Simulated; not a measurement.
## MgF2 (Sellaite, P4_2/mnm): energy less the reference against volume, fitted and tested on a withheld row

System: MgF2 (Sellaite, P4_2/mnm), 4 F and 2 Mg in the cell. From the study “Phonons of MgF2 (Sellaite, P4_2/mnm) against volume”.

Method: DFT LDA, scalar-relativistic, plane waves, PAW; PAW set soft_1. Settings shared by all rows: cutoff 420 eV. The PAW files were made for PBE; the program adapts parts of them to the functional of the run, but their partial waves stay those of PBE, an approximation that was not tested in this session. Only the zone centre was solved, so an instability at another wavevector cannot show here.

Each row is one cell with its response, relaxed at fixed volume as far as symmetry leaves anything free; energies are extrapolated to zero smearing, and E0 is that at rest; the axis is the Cartesian z axis of the cell; imaginary frequencies occur in the series; shape and atoms are relaxed in each cell where symmetry leaves them free.

The table, with one value held back:

| volume (Å³/atom) | energy less the reference (meV/atom) |
| --- | --- |
| 9.3873 | 43.88 |
| 9.5959 | 26.99 |
| 9.8045 | 14.58 |
| 10.013 | 6.24 |
| 10.222 | 1.49 |
| 10.326 | 0.35 |
| 10.43 | 0.00 |
| 10.639 | 1.39 |
| 10.848 | 5.40 |
| 11.056 | ? |

Choose a law, fit it, and give the withheld energy less the reference (volume = 11.056 Å³/atom).

**Law.** Energy against volume follows the Birch–Murnaghan form, which is a polynomial in the Eulerian strain: third order, a cubic in t = (V/10.326)^(−2/3) − 1. In symbols, E = c0 + c1 t + c2 t² + c3 t³, with energy less the reference in meV/atom.

**Fit.** Least squares on 9 rows gives c0 = 0.35922, c1 = 110.589, c2 = 8301.71 and c3 = 1926.78.

| volume (Å³/atom) | t | computed | fit | computed − fit |
| --- | --- | --- | --- | --- |
| 9.3873 | 0.0656 | 43.88 | 43.883 | -0.003 |
| 9.5959 | 0.050101 | 26.99 | 26.980 | 0.010 |
| 9.8045 | 0.035153 | 14.58 | 14.589 | -0.009 |
| 10.013 | 0.020732 | 6.24 | 6.238 | 0.002 |
| 10.222 | 0.0067713 | 1.49 | 1.489 | 0.001 |
| 10.326 | 0 | 0.35 | 0.359 | -0.009 |
| 10.43 | -0.0066586 | 0.00 | -0.010 | 0.010 |
| 10.639 | -0.019711 | 1.39 | 1.390 | 0.000 |
| 10.848 | -0.032343 | 5.40 | 5.401 | -0.001 |

The slope vanishes at t = -0.006676, so the minimum lies at V = 10.326 × (1 + t)^(−3/2) = 10.43 Å³/atom. There B = V d²E/dV² = (4/9)(1 + t)² (d²E/dt²) / V = 111 GPa.

**Prediction.** At volume = 11.056 Å³/atom, t = -0.044518, so the law predicts 11.718 meV/atom. The computed value is 11.74 meV/atom, 0.022 above the prediction. The row lies beyond the fitted rows, so this is an extrapolation. The miss is 3.3 times the rms residual of the fit, 0.006.

Measured cost of this study's runs, whether or not they are used above (LDA, MgF2, 6 atoms, cutoff 420 eV), all on 4 threads of Intel Xeon 6975P-C (Granite Rapids), shared host:

| run | k-mesh | runs | wall time |
| --- | --- | --- | --- |
| cell relaxation | 6×6×8 | 1 | 5.1 s |
| cell relaxation | 8×8×8 | 10 | 2.8 to 6.2 s each |
| DFPT phonons and Raman tensors | 8×8×8 | 1 | 2 min |
| DFPT phonons | 8×8×8 | 9 | 40 to 46 s each |

[Hosts, paths, dates, database ids (printed as entryN), source tags and the programs' standing remarks are cut or masked in the printed files.]
